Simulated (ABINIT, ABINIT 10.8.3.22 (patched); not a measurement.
**MgO (Fm-3m): changed settings of a GW run in ABINIT**

What do changed inputs do to GW on MgO (Fm-3m)?

Main program and level: ABINIT 10.8.3.22 (patched build); PBE and many-body steps on it, plane waves.

## Step 1: Set-up

Symmetry: Fm-3m, No. 225, cubic system. Conventional cell: a = 4.194 Å, b = 4.194 Å, c = 4.194 Å, α = 90.00°, β = 90.00°, γ = 90.00°. Nearest to Mg lie 6 O at 2.10 Å. O has 6 Mg at 2.10 Å nearest. Farther neighbours and most contacts between anions are not listed.

As a file:

```cif
data_structure
_symmetry_space_group_name_H-M 'Fm-3m'
_symmetry_Int_Tables_number 225
_cell_length_a 4.1940
_cell_length_b 4.1940
_cell_length_c 4.1940
_cell_angle_alpha 90.000
_cell_angle_beta 90.000
_cell_angle_gamma 90.000
_cell_volume 73.77
loop_
_atom_site_label
_atom_site_type_symbol
_atom_site_symmetry_multiplicity
_atom_site_Wyckoff_symbol
_atom_site_fract_x
_atom_site_fract_y
_atom_site_fract_z
_atom_site_occupancy
Mg1 Mg 4 a 0.00000 0.00000 0.00000 1
O1 O 4 b 0.50000 0.00000 0.00000 1
```

The cell and positions are those that the Materials Project relaxed with its own functionals (PBE, PBE+U or r2SCAN), kept fixed.

## Step 2: Screening, 4×4×4 mesh, 33 bands, screening to 152.4 eV

This step: ABINIT 10.8.3.22 (patched build); RPA screening on PBE, plane waves, norm-conserving pseudopotentials.

The RPA dielectric matrix is built and inverted for each q.

run.abi

```
acell 3*1.0 Angstrom
rprim 
  -0.000000000000 2.097001392700 2.097001392700
  2.097001392700 -0.000000000000 2.097001392700
  2.097001392700 2.097001392700 -0.000000000000
ntypat 2
znucl 12 8
natom 2
typat 1 2
xred 
  0.000000000000 0.000000000000 0.000000000000
  0.500000000000 0.500000000000 0.500000000000
pp_dirpath "pseudos"
pseudos "Mg.upf, O.upf"
ecut 38
ngkpt 4 4 4
nshiftk 1
shiftk 0 0 0
kptopt 1
chksymbreak 0
istwfk *1
occopt 1
irdwfk 1
optdriver 3
nband 33
ecuteps 5.6
inclvkb 2
awtr 1
symchi 1
indata_prefix "in"
outdata_prefix "out"
tmpdata_prefix "tmp"
```

Started as:

```sh
$ abinit run.abi > log
```

The program printed:

```text
.Version 10.8.3.22 of ABINIT. v10.8.2 released Aug 2026.

 Symmetries : space group Fm -3 m (#225); Bravais cF (face-center cubic)
[... echo of the input left out ...]
== DATASET  1 ==================================================================
-   mpi_nproc: 1, omp_nthreads: -1 (-1 if OMP is not activated)

--- !DatasetInfo
iteration_state: {dtset: 1, }
dimensions: {natom: 2, nkpt: 8, mband: 33, nsppol: 1, nspinor: 1, nspden: 1, mpw: 1411, }
cutoff_energies: {ecut:  38.0, pawecutdg:  -1.0, }
electrons: {nelect:   1.60000000E+01, charge:   0.00000000E+00, occopt:   1.00000000E+00, tsmear:   1.00000000E-02, }

 SCREENING: Calculation of the susceptibility and dielectric matrices

 Based on a program developped by R.W. Godby, V. Olevano, G. Onida, and L. Reining.
 Incorporated in ABINIT by V. Olevano, G.-M. Rignanese, and M. Torrent.
.Using double precision arithmetic ; gwpc =  8

[... cell and pseudopotentials left out ...]
--------------------------------------------------------------------------------

 ==== K-mesh for the wavefunctions ====
 Number of points in the irreducible wedge :     8
[... list of points left out ...]
 Together with 48 symmetry operations and time-reversal symmetry
 yields    64 points in the full Brillouin Zone.

 ==== Q-mesh for the screening function ====
 Number of points in the irreducible wedge :     8
[... list of points left out ...]
 Together with 48 symmetry operations and time-reversal symmetry
 yields    64 points in the full Brillouin Zone.

 setmesh: FFT mesh size selected  =    24x   24x   24
          total number of points  =        13824

 vcoul_init : cutoff-mode = AUXILIARY_FUNCTION
 q-points for optical limit:   1
     1)      0.000010    0.000020    0.000030

- screening: taking advantage of time-reversal symmetry
- Maximum band index for partially occupied states nbvw = 8
- Remaining bands to be divided among processors   nbcw = 25
- Number of bands treated by each node ~25

 Number of electrons calculated from density =   16.0000; Expected =   16.0000
 average of density, n =  0.128557
 r_s =    1.2291
 omega_plasma =   34.5863 [eV]

 calculating chi0 at frequencies [eV] :
  1    0.000000E+00    0.000000E+00
  2    0.000000E+00    3.458631E+01

--------------------------------------------------------------------------------
  q-point number  1        q = ( 0.000000, 0.000000, 0.000000) [r.l.u.]
--------------------------------------------------------------------------------
[... chi0 elements left out ...]
 For q-point:  0.000010 0.000020 0.000030
  dielectric constant =   3.1896
  dielectric constant without local fields =   3.3956

  Average fulfillment of the sum rule on Im[epsilon] for q-point    1 :     36.86  [%]
[... wings left out ...]
  q-point number  2        q = ( 0.250000, 0.000000, 0.000000) [r.l.u.]
--------------------------------------------------------------------------------
[... chi0 elements left out ...]
  Average fulfillment of the sum rule on Im[epsilon] for q-point    2 :     54.84  [%]

 [... 6 further q-points ...]
```

Run time: 7.8 s. Hardware: 1 MPI rank of Arm Neoverse V1, shared host; peak memory 0.12 GiB.

Numbers from this step:

| Quantity | Value |
| --- | --- |
| ε∞ with local fields, on this mesh, along the program's q direction | 3.190 |
| the same without local fields | 3.396 |
| plasma frequency | 34.59 eV |
| plane waves in the screening matrix | 65 |

Local fields lower ε∞ by 6 %. On a Γ-centred mesh this coarse the value itself is usually too large, while a short band sum pulls it down.

## Step 3: Base

The self-energy is evaluated for the states that the input lists, and the levels follow from it, in one-shot runs by the linearised quasiparticle equation.

This step: G0W0 on PBE, plane waves, norm-conserving pseudopotentials.

Edit run.abi of step 2 so:

```diff
@@ -23,8 +23,15 @@
 irdwfk 1
-optdriver 3
+optdriver 4
 nband 33
+gwcalctyp 0
+ecutsigx 38
+symsigma 1
+nkptgw 1
+kptgw 
+  0.0000000000 0.0000000000 0.0000000000
+bdgw 
+  6 12
 ecuteps 5.6
-inclvkb 2
-awtr 1
-symchi 1
+irdscr 1
+ppmodel 1
 indata_prefix "in"
```

Started as:

```sh
$ abinit run.abi > log
```

The program printed:

```text
.Version 10.8.3.22 of ABINIT. v10.8.2 released Aug 2026.

 Symmetries : space group Fm -3 m (#225); Bravais cF (face-center cubic)
[... echo of the input left out ...]
== DATASET  1 ==================================================================
-   mpi_nproc: 1, omp_nthreads: -1 (-1 if OMP is not activated)

--- !DatasetInfo
iteration_state: {dtset: 1, }
dimensions: {natom: 2, nkpt: 8, mband: 33, nsppol: 1, nspinor: 1, nspden: 1, mpw: 1411, }
cutoff_energies: {ecut:  38.0, pawecutdg:  -1.0, }
electrons: {nelect:   1.60000000E+01, charge:   0.00000000E+00, occopt:   1.00000000E+00, tsmear:   1.00000000E-02, }

 SIGMA: Calculation of the GW corrections

 Based on a program developped by R.W. Godby, V. Olevano, G. Onida, and L. Reining.
 Incorporated in ABINIT by V. Olevano, G.-M. Rignanese, and M. Torrent.
.Using double precision arithmetic ; gwpc =  8

[... cell and pseudopotentials left out ...]
--------------------------------------------------------------------------------

 ==== K-mesh for the wavefunctions ====
 Number of points in the irreducible wedge :     8
[... list of points left out ...]
 Together with 48 symmetry operations and time-reversal symmetry
 yields    64 points in the full Brillouin Zone.

 ==== Q-mesh for screening function ====
 Number of points in the irreducible wedge :     8
[... list of points left out ...]
 Together with 48 symmetry operations and time-reversal symmetry
 yields    64 points in the full Brillouin Zone.

 vcoul_init : cutoff-mode = AUXILIARY_FUNCTION
 q-points for optical limit:   1
     1)      0.000010    0.000020    0.000030
 setmesh: FFT mesh size selected  =    32x   32x   32
          total number of points  =        32768

 Number of electrons calculated from density =   16.0000; Expected =   16.0000
 average of density, n =  0.128557
 r_s =    1.2291
 omega_plasma =   34.5863 [eV]

 === KS Band Gaps ===
  >>>> For spin  1
   Minimum direct gap =   4.8948 [eV], located at k-point      :   0.0000  0.0000  0.0000
   Fundamental gap    =   4.8948 [eV], Top of valence bands at :   0.0000  0.0000  0.0000
                                       Bottom of conduction at :   0.0000  0.0000  0.0000
 SIGMA fundamental parameters:
 PLASMON POLE MODEL  1
 number of plane-waves for SigmaX                 1411
 number of plane-waves for SigmaC and W             65
 number of plane-waves for wavefunctions          1411
 number of bands                                    33
 number of independent spin polarizations            1
 number of spinorial components                      1
 number of k-points in IBZ                           8
 number of q-points in IBZ                           8
 number of symmetry operations                      48
 number of k-points in BZ                           64
 number of q-points in BZ                           64
 number of frequencies for dSigma/dE                 9
 frequency step for dSigma/dE [eV]                0.25
 number of omega for Sigma on real axis              0
 max omega for Sigma on real axis  [eV]           0.00
 zcut for avoiding poles [eV]                     0.10

 EPSILON^-1 parameters (SCR file):
 dimension of the eps^-1 matrix on file             65
 dimension of the eps^-1 matrix used                65
 number of plane-waves for wavefunctions          1411
 number of bands                                    33
 number of q-points in IBZ                           8
 number of frequencies                               2
 number of real frequencies                          1
 number of imag frequencies                          1

 matrix elements of self-energy operator (all in [eV])

 Perturbative Calculation

--- !SelfEnergy_ee
iteration_state: {dtset: 1, }
kpoint     : [   0.000,    0.000,    0.000, ]
spin       : 1
KS_gap     :    4.895
QP_gap     :    7.007
Delta_QP_KS:    2.112
data: !SigmaeeData |
     Band     E0 <VxcDFT>   SigX SigC(E0)      Z dSigC/dE  Sig(E)    E-E0       E
        6   4.841 -20.158 -25.612   4.366   0.810  -0.234 -21.040  -0.882   3.958
        7   4.841 -20.158 -25.612   4.366   0.810  -0.234 -21.040  -0.882   3.958
        8   4.841 -20.158 -25.612   4.366   0.810  -0.234 -21.040  -0.882   3.958
        9   9.736 -13.556  -8.781  -3.340   0.857  -0.167 -12.326   1.230  10.966
       10  20.877  -9.636  -3.703  -4.227   0.869  -0.151  -8.153   1.484  22.361
       11  20.877  -9.636  -3.703  -4.227   0.869  -0.151  -8.153   1.484  22.361
       12  20.877  -9.636  -3.703  -4.227   0.869  -0.151  -8.153   1.484  22.361

== END DATASET(S) ==============================================================
================================================================================

 -outvars: echo values of variables after computation  --------
           etotal      0.0000000000E+00
            nband          33
             nkpt           8
          spgroup         225
 [... the other variables as echoed above ...]

 Calculation completed.
```

It took 2.5 s on 1 MPI rank; peak memory 0.13 GiB.

Numbers from this step:

- G0W0 gap on the points computed: 7.008 eV
- starting gap on the mesh: 4.895 eV
- k of the valence top: 0, 0, 0
- k of the conduction bottom: 0, 0, 0
- Z at the valence top: 0.81
- Z at the conduction bottom: 0.857
- least direct G0W0 gap on the computed points: 7.008 eV

The gap on the mesh goes from 4.89 eV to 7.01 eV, a correction of +2.11 eV.

## Step 4: Coulomb singularity

Edit run.abi of step 3 so:

```diff
@@ -36,2 +36,3 @@
 ppmodel 1
+gw_icutcoul 3
 indata_prefix "in"
```

Started as:

```sh
$ abinit run.abi > log
```

The program printed:

```text
.Version 10.8.3.22 of ABINIT. v10.8.2 released Aug 2026.

 Symmetries : space group Fm -3 m (#225); Bravais cF (face-center cubic)
[... echo of the input left out ...]
== DATASET  1 ==================================================================
-   mpi_nproc: 1, omp_nthreads: -1 (-1 if OMP is not activated)

--- !DatasetInfo
iteration_state: {dtset: 1, }
dimensions: {natom: 2, nkpt: 8, mband: 33, nsppol: 1, nspinor: 1, nspden: 1, mpw: 1411, }
cutoff_energies: {ecut:  38.0, pawecutdg:  -1.0, }
electrons: {nelect:   1.60000000E+01, charge:   0.00000000E+00, occopt:   1.00000000E+00, tsmear:   1.00000000E-02, }

 SIGMA: Calculation of the GW corrections

 Based on a program developped by R.W. Godby, V. Olevano, G. Onida, and L. Reining.
 Incorporated in ABINIT by V. Olevano, G.-M. Rignanese, and M. Torrent.
.Using double precision arithmetic ; gwpc =  8

[... cell and pseudopotentials left out ...]
--------------------------------------------------------------------------------

 ==== K-mesh for the wavefunctions ====
 Number of points in the irreducible wedge :     8
[... list of points left out ...]
 Together with 48 symmetry operations and time-reversal symmetry
 yields    64 points in the full Brillouin Zone.

 ==== Q-mesh for screening function ====
 Number of points in the irreducible wedge :     8
[... list of points left out ...]
 Together with 48 symmetry operations and time-reversal symmetry
 yields    64 points in the full Brillouin Zone.

 vcoul_init : cutoff-mode = CRYSTAL
 q-points for optical limit:   1
     1)      0.000010    0.000020    0.000030
 setmesh: FFT mesh size selected  =    32x   32x   32
          total number of points  =        32768

 Number of electrons calculated from density =   16.0000; Expected =   16.0000
[...]
number of q-points in BZ                           64
 number of frequencies for dSigma/dE                 9
 frequency step for dSigma/dE [eV]                0.25
 number of omega for Sigma on real axis              0
 max omega for Sigma on real axis  [eV]           0.00
 zcut for avoiding poles [eV]                     0.10

 EPSILON^-1 parameters (SCR file):
 dimension of the eps^-1 matrix on file             65
 dimension of the eps^-1 matrix used                65
 number of plane-waves for wavefunctions          1411
 number of bands                                    33
 number of q-points in IBZ                           8
 number of frequencies                               2
 number of real frequencies                          1
 number of imag frequencies                          1

 matrix elements of self-energy operator (all in [eV])

 Perturbative Calculation

--- !SelfEnergy_ee
iteration_state: {dtset: 1, }
kpoint     : [   0.000,    0.000,    0.000, ]
spin       : 1
KS_gap     :    4.895
QP_gap     :    6.888
Delta_QP_KS:    1.993
data: !SigmaeeData |
     Band     E0 <VxcDFT>   SigX SigC(E0)      Z dSigC/dE  Sig(E)    E-E0       E
        6   4.841 -20.158 -25.059   4.176   0.815  -0.227 -20.749  -0.592   4.249
        7   4.841 -20.158 -25.059   4.176   0.815  -0.227 -20.749  -0.592   4.249
        8   4.841 -20.158 -25.059   4.176   0.815  -0.227 -20.749  -0.592   4.249
        9   9.736 -13.556  -8.781  -3.150   0.862  -0.160 -12.155   1.402  11.137
       10  20.877  -9.636  -3.703  -4.037   0.875  -0.143  -7.977   1.660  22.537
       11  20.877  -9.636  -3.703  -4.037   0.875  -0.143  -7.977   1.660  22.537
       12  20.877  -9.636  -3.703  -4.037   0.875  -0.143  -7.977   1.660  22.537

== END DATASET(S) ==============================================================
================================================================================

 -outvars: echo values of variables after computation  --------
           etotal      0.0000000000E+00
            nband          33
             nkpt           8
          spgroup         225
 [... the other variables as echoed above ...]

 Calculation completed.
```

The job ended after 2.3 s (1 MPI rank; peak memory 0.13 GiB).

Numbers from this step:

```yaml
g0w0_gap_on_the_points_computed: 6.888 eV
starting_gap_on_the_mesh: 4.895 eV
k_of_the_valence_top: 0, 0, 0
k_of_the_conduction_bottom: 0, 0, 0
z_at_the_valence_top: 0.815
z_at_the_conduction_bottom: 0.862
least_direct_g0w0_gap_on_the_computed_points: 6.888 eV
```

Against G0W0 in ABINIT (4×4×4 mesh, 33 bands, screening to 152.4 eV, Godby-Needs plasmon pole), the gap moves by −0.120 eV.

## Step 5: Side by side

Times are wall times on 1 MPI rank of Arm Neoverse V1, shared host, good to a factor of about two. A run's time includes the screening step that it read.

| run | mesh | bands | screening cutoff (eV) | DFT gap (eV) | gap on the mesh (eV) | direct (eV) | ε∞ used | time |
| --- | --- | --- | --- | --- | --- | --- | --- | --- |
| base | 4×4×4 | 33 | 152.4 | 4.895 | 7.008 | 7.008 | 3.19 | 10 s |
| Coulomb singularity | 4×4×4 | 33 | 152.4 | 4.895 | 6.888 | 6.888 | 3.19 | 10 s |

## Step 6: Outcome

```yaml
base: 7.008 eV
coulomb_singularity: 6.888 eV
known_limits: not at the basis limit; coarse k mesh
```

In words: Coulomb singularity: −0.120 eV against base (keys changed: gw_icutcoul). Bands and cutoff are finite, so the gap is not at the basis limit. The miss can reach some tenths of an eV and take either sign; the mesh is an error of its own. In the G0W0 runs levels were corrected at 1 k point alone, so a gap called «on the mesh» is the least over those, and an edge elsewhere would be missed. The 4×4×4 mesh is coarse for this cell, which bears on the long-range parts of exchange and screening.

[Paths, hosts, dates, memory and timing lines, banners, echoed tables and standing remarks are left out of the program output.]

[Logs are printed without paths, hosts, clocks, repeated set-up lines and the standing remarks that a program may print on its own settings, such as how far it seeks lower states.]

[Runs of the session that timed out or met a known fault of the program may be left out.]

[Hosts, paths, dates, database ids (printed as entryN), source tags and the programs' standing remarks are cut or masked in the printed files.]

[G0W0 gaps are taken among the corrected bands and points alone; a level outside them can change the order at an edge.]

[Where the unnamed code stands beside ABINIT at settings called matched, ABINIT's density can come from a denser mesh and the files from another edition; pairs whose starting gaps differed by over 0.03 eV were left out, so agreement reads better than it is.]
